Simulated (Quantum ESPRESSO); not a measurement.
**InAs (F-43m): zone-centre phonons**

Which modes does InAs (F-43m) have at the zone centre?

Calculated with Quantum ESPRESSO 7.5; DFT LDA, scalar-relativistic, plane waves, GBRV ultrasoft pseudopotentials.

Most raw output is cut from this account.

The database entry behind the starting cell differs from later determinations by our own check (about 0.4 % short), so it need not match the best structure at ambient conditions.

## Step 1: Set-up

Symmetry: F-43m, No. 216, cubic system. The conventional cell has a = 6.036 Å, b = 6.036 Å, c = 6.036 Å, α = 90.00°, β = 90.00°, γ = 90.00°. In has 4 As at 2.61 Å nearest. As has 4 In at 2.61 Å nearest. Farther neighbours are not listed.

## Step 2: A first look

A cheap run with smearing and empty bands tells whether the crystal has a gap, which decides between fixed occupations and smearing later on.

Contents of probe.in:

```
 &control
    calculation='scf',
    prefix='x',
    outdir='./tmp',
    pseudo_dir='./pseudo',
    tprnfor=.true.,
    tstress=.true.,
    verbosity='high',
 /
 &system
    ibrav=0,
    nat=2,
    ntyp=2,
    ecutwfc=50.0,
    ecutrho=400.0,
    occupations='smearing',
    smearing='gaussian',
    degauss=0.01,
 /
 &electrons
    conv_thr=1.0d-07,
    mixing_beta=0.7,
    electron_maxstep=100,
 /
ATOMIC_SPECIES
 In    114.8180  In.upf
 As     74.9216  As.upf
CELL_PARAMETERS angstrom
    -3.018000000    0.000000000    3.018000000
     0.000000000    3.018000000    3.018000000
    -3.018000000    3.018000000    0.000000000
ATOMIC_POSITIONS crystal
 In     0.000000000   0.000000000   0.000000000
 As     0.250000000   0.250000000   0.250000000
K_POINTS automatic
 6 6 6 1 1 1
```

The run is started by

```
OMP_NUM_THREADS=1 mpirun -n 8 pw.x -nk 8 -in probe.in > probe.out
```

Elapsed: 3.5 s, on 8 MPI ranks of INTEL XEON PLATINUM 8581C at 2.30GHz (Emerald Rapids), shared host.

This step gave:

* volume per atom: 27.49 Å³
* pressure: -0.126 GPa
* gap on the k-mesh: 0.7922 eV

A gap of 0.79 eV opens on this mesh, so the crystal is taken as an insulator; the start stands at -0.13 GPa.

## Step 3: Relaxing the cell and atoms

The relaxation runs at a cutoff a fifth above that of the response, since stress converges more slowly with the basis than frequencies do. Forces and stress are brought to rest with tight thresholds.

Contents of relax.in:

```
 &control
    calculation='vc-relax',
    prefix='x',
    outdir='./tmp',
    pseudo_dir='./pseudo',
    tprnfor=.true.,
    tstress=.true.,
    forc_conv_thr=2.0d-05,
    etot_conv_thr=1.0d-07,
    nstep=40,
 /
 &system
    ibrav=0,
    nat=2,
    ntyp=2,
    ecutwfc=60,
    ecutrho=480.0,
    occupations='fixed',
    nbnd=11,
 /
 &electrons
    conv_thr=1.0d-11,
    mixing_beta=0.7,
    electron_maxstep=100,
 /
 &ions
 /
 &cell
    press_conv_thr=0.2,
 /
ATOMIC_SPECIES
 In    114.8180  In.upf
 As     74.9216  As.upf
CELL_PARAMETERS angstrom
    -3.018000000    0.000000000    3.018000000
     0.000000000    3.018000000    3.018000000
    -3.018000000    3.018000000    0.000000000
ATOMIC_POSITIONS crystal
 In     0.000000000   0.000000000   0.000000000
 As     0.250000000   0.250000000   0.250000000
K_POINTS automatic
 8 8 8 1 1 1
```

The run is started by

```
OMP_NUM_THREADS=1 mpirun -n 8 pw.x -nk 8 -in relax.in > relax.out
```

Run time: 24 s. Hardware: 8 MPI ranks; 3.1 min of CPU time.

Relaxation path:

| step | energy less that of the first step (eV) | largest force (eV/Å) | pressure (GPa) | volume (Å³) |
| --- | --- | --- | --- | --- |
| 1 | 0.0000 | 0.0000 | -0.58 | 54.98 |
| 2 | -0.0005 | 0.0000 | -0.41 | 54.82 |
| 3 | -0.0009 | 0.0000 | -0.16 | 54.57 |
| 4 | -0.0009 | 0.0000 | 0.00 | 54.43 |
| 5 | -0.0009 | 0.0000 | 0.00 | 54.43 |
| 6 | 0.0005 | 0.0000 | 0.03 | 54.43 |

| conventional cell, symmetrised | before | after | change |
| --- | --- | --- | --- |
| a (Å) | 6.036 | 6.016 | -0.3 % |
| b (Å) | 6.036 | 6.016 | -0.3 % |
| c (Å) | 6.036 | 6.016 | -0.3 % |
| volume (Å³/atom) | 27.49 | 27.21 | -1.0 % |

The relaxed structure:

```cif
data_structure
_symmetry_space_group_name_H-M 'P 1'
_symmetry_Int_Tables_number 1
_cell_length_a 4.2538
_cell_length_b 4.2538
_cell_length_c 4.2538
_cell_angle_alpha 60.000
_cell_angle_beta 60.000
_cell_angle_gamma 60.000
_cell_volume 54.43
loop_
_atom_site_label
_atom_site_type_symbol
_atom_site_fract_x
_atom_site_fract_y
_atom_site_fract_z
_atom_site_occupancy
In1 In 0.00000 0.00000 0.00000 1
As2 As 0.25000 0.25000 0.25000 1
```

The last row of the table of steps is pw.x's closing run on a basis chosen anew for the final cell, so its energy can jump.

Numbers from this step:

```yaml
volume_per_atom: 27.21 Å³
pressure: 0.032 GPa
gap_on_the_k_mesh: 0.6009 eV
```

The volume changes by -1.0 % from the cell with which this run began.

## Step 4: Self-consistent run for the response

Perturbation theory inherits every error of the wavefunctions, so the threshold is set near the limit of the arithmetic. With a gap, occupations are fixed, which also allows the response to an electric field.

Contents of scf.in:

```
 &control
    calculation='scf',
    prefix='x',
    outdir='./tmp',
    pseudo_dir='./pseudo',
    tprnfor=.true.,
    tstress=.true.,
 /
 &system
    ibrav=0,
    nat=2,
    ntyp=2,
    ecutwfc=50.0,
    ecutrho=400.0,
    occupations='fixed',
    nbnd=11,
 /
 &electrons
    conv_thr=1.0d-12,
    mixing_beta=0.7,
    electron_maxstep=100,
 /
ATOMIC_SPECIES
 In    114.8180  In.upf
 As     74.9216  As.upf
CELL_PARAMETERS angstrom
    -3.007875207    0.000000000    3.007875207
     0.000000000    3.007875207    3.007875207
    -3.007875207    3.007875207    0.000000000
ATOMIC_POSITIONS crystal
 In     0.000000000   0.000000000   0.000000000
 As     0.250000000   0.250000000   0.250000000
K_POINTS automatic
 8 8 8 1 1 1
```

The run is started by

```
OMP_NUM_THREADS=1 mpirun -n 8 pw.x -nk 8 -in scf.in > scf.out
```

Wall time 5.8 s (8 MPI ranks).

This step gave:

| Quantity | Value |
| --- | --- |
| pressure | 0.365 GPa |
| gap on the k-mesh | 0.6007 eV |

The cell stands at 0.36 GPa, so the frequencies below are those of a cell under stress.

## Step 5: Zone-centre response

At q = 0 one unit cell holds all displacements; symmetry groups them into irreducible representations that are solved one by one. The response to a field gives ε∞ and the Born charges, which polar modes need.

Contents of ph.in:

```
phonons
 &inputph
    prefix='x',
    outdir='./tmp',
    fildyn='g.dyn',
    tr2_ph=1.0d-18,
    epsil=.true.,
 /
0.000000000000 0.000000000000 0.000000000000
```

The run is started by

```
OMP_NUM_THREADS=1 mpirun -n 8 ph.x -nk 8 -in ph.in > ph.out
```

Elapsed: 82 s, on 8 MPI ranks; 11 min of CPU time.

This step gave:

```yaml
miss_of_the_charge_sum_rule: 0.009180 e
largest_acoustic_frequency_at_the_zone_centre_before_the_sum_rule: -7.54 cm⁻¹
highest_optical_zone_centre_mode_no_lo_to_term: 217.7 cm⁻¹
lowest_optical_zone_centre_mode: 217.7 cm⁻¹
mean_high_frequency_dielectric_constant: 17.60
largest_born_charge_in_size_third_of_the_trace: 2.523 e
```

Born charge (rows field, columns displacement), before the sum rule (e), principal values of the symmetric part by kind of site:

| atom | atoms with these values | low | middle | high | mean |
| --- | --- | --- | --- | --- | --- |
| In1 | 1 | 2.51 | 2.51 | 2.51 | 2.51 |
| As2 | 1 | -2.52 | -2.52 | -2.52 | -2.52 |

In full for As2:

```
-2.52  0.00  0.00
 0.00 -2.52  0.00
 0.00  0.00 -2.52
```

High-frequency dielectric tensor:

```
17.60  0.00  0.00
 0.00 17.60  0.00
 0.00  0.00 17.60
```

The acoustic modes at Γ come out as far as 7.5 cm⁻¹ from zero, where they should vanish, a small numerical error; the Born charges miss their sum rule by 0.0092 e, which is good.

## Step 6: Modes with the sum rule

A rigid shift of the crystal must cost nothing, but grids and finite bases break this; the acoustic sum rule is imposed before the matrix is diagonalised again. With Born charges the intensities follow, and the static dielectric tensor.

Contents of dynmat.in:

```
 &input
    fildyn='g.dyn',
    asr='simple',
    fileig='dynmat.eig',
    lperm=.true.,
 /
```

The run is started by

```
dynmat.x -in dynmat.in > dynmat.out
```

It took 0.57 s on 1 thread.

Read from the output:

```yaml
highest_optical_zone_centre_mode_no_lo_to_term: 217.8 cm⁻¹
lowest_optical_zone_centre_mode: 217.8 cm⁻¹
mean_static_dielectric_constant: 20.26
```

Unit eigenvectors of the mass-weighted matrix after the sum rule; no LO-TO term. The modes at Γ (shares of kinetic energy by element, %):

| mode | frequency (cm⁻¹) | symmetry | In % | As % |
| --- | --- | --- | --- | --- |
| 1 | 0.0 | acoustic | 61 | 39 |
| 2 | 0.0 | acoustic | 61 | 39 |
| 3 | 0.0 | acoustic | 61 | 39 |
| 4 | 217.8 | T2 | 39 | 61 |
| 5 | 217.8 | T2 | 39 | 61 |
| 6 | 217.8 | T2 | 39 | 61 |

Displacements in mode 4 (217.8 cm⁻¹), the largest set to 1:
```
In1  0.00 -0.65  0.00
As2  0.00  1.00  0.00
```

Degenerate modes summed, no LO-TO term. Lines of the infrared spectrum (strongest = 100):

| position (cm⁻¹) | lines merged | label | IR intensity, relative |
| --- | --- | --- | --- |
| 218 | 3 | T2 | 100 |

Static dielectric tensor (ions relaxed, fixed cell):

```
20.26  0.00  0.00
 0.00 20.26  0.00
 0.00  0.00 20.26
```

The rule moves no optical mode by more than 0.2 cm⁻¹.

## Step 7: The LO-TO splitting (1 0 0)

A longitudinal polar mode sets up a macroscopic field that stiffens it; the term hangs on the direction from which q goes to zero.

Contents of dynmat.in:

```
 &input
    fildyn='g.dyn',
    asr='simple',
    fileig='dynmat.eig',
    q(1)=1.0,
    q(2)=0.0,
    q(3)=0.0,
 /
```

The run is started by

```
dynmat.x -in dynmat.in > dynmat.out
```

Elapsed: 0.56 s, on 1 thread.

Read from the output:

- highest mode moved by the LO-TO term: 233.7 cm⁻¹

Zone-centre frequencies as printed; negative means imaginary. Modes:

| mode | frequency (cm⁻¹) |
| --- | --- |
| 1 | 0 |
| 2 | 0 |
| 3 | 0 |
| 4 | 217.8 |
| 5 | 217.8 |
| 6 | 233.7 |

The field moves one mode, from 218 to 234 cm⁻¹; the others stay.

## Step 8: What came out

| Item | Value |
| --- | --- |
| space group after relaxation | F-43m |
| volume per atom | 27.2 Å³ |
| gap on the k-mesh | 0.601 eV |
| highest optical zone-centre mode (no LO-TO term) | 217.8 cm⁻¹ |
| highest mode moved by the LO-TO term | 233.7 cm⁻¹ |
| mean high-frequency dielectric constant | 17.6 |
| largest Born charge in size (third of the trace) | 2.52 e |
| mean static dielectric constant | 20.3 |
| imaginary optical modes at the zone centre (no q mesh in this session) | none |

**Reading.** At the LDA level the optical modes of InAs (F-43m) at the zone centre (no LO-TO term) lie at 218 cm⁻¹. The base run is for a cell under 0.36 GPa; after a relaxation such a stress comes from settings that changed since (cutoff, k mesh or smearing). Along the directions run, the highest mode that the macroscopic field moves lies at 234 cm⁻¹. Lattice motion raises the mean dielectric constant from 17.60 to 20.26. The Born charge of In is 2.514 e against a formal charge of +3, somewhat under it. The Lyddane-Sachs-Teller relation holds: (ωLO/ωTO)² is 1.15 and ε₀/ε∞ is 1.15. These are harmonic frequencies at zero temperature: anharmonic shifts and linewidths and thermal expansion are left out.

[Host names and launcher messages were left out of these logs when they were recorded.]

[Logs are printed without paths, hosts, clocks, repeated set-up lines and the standing remarks that a program may print on its own settings, such as how far it seeks lower states.]

[Hosts, paths, dates, database ids (printed as entryN), source tags and the programs' standing remarks are cut or masked in the printed files.]
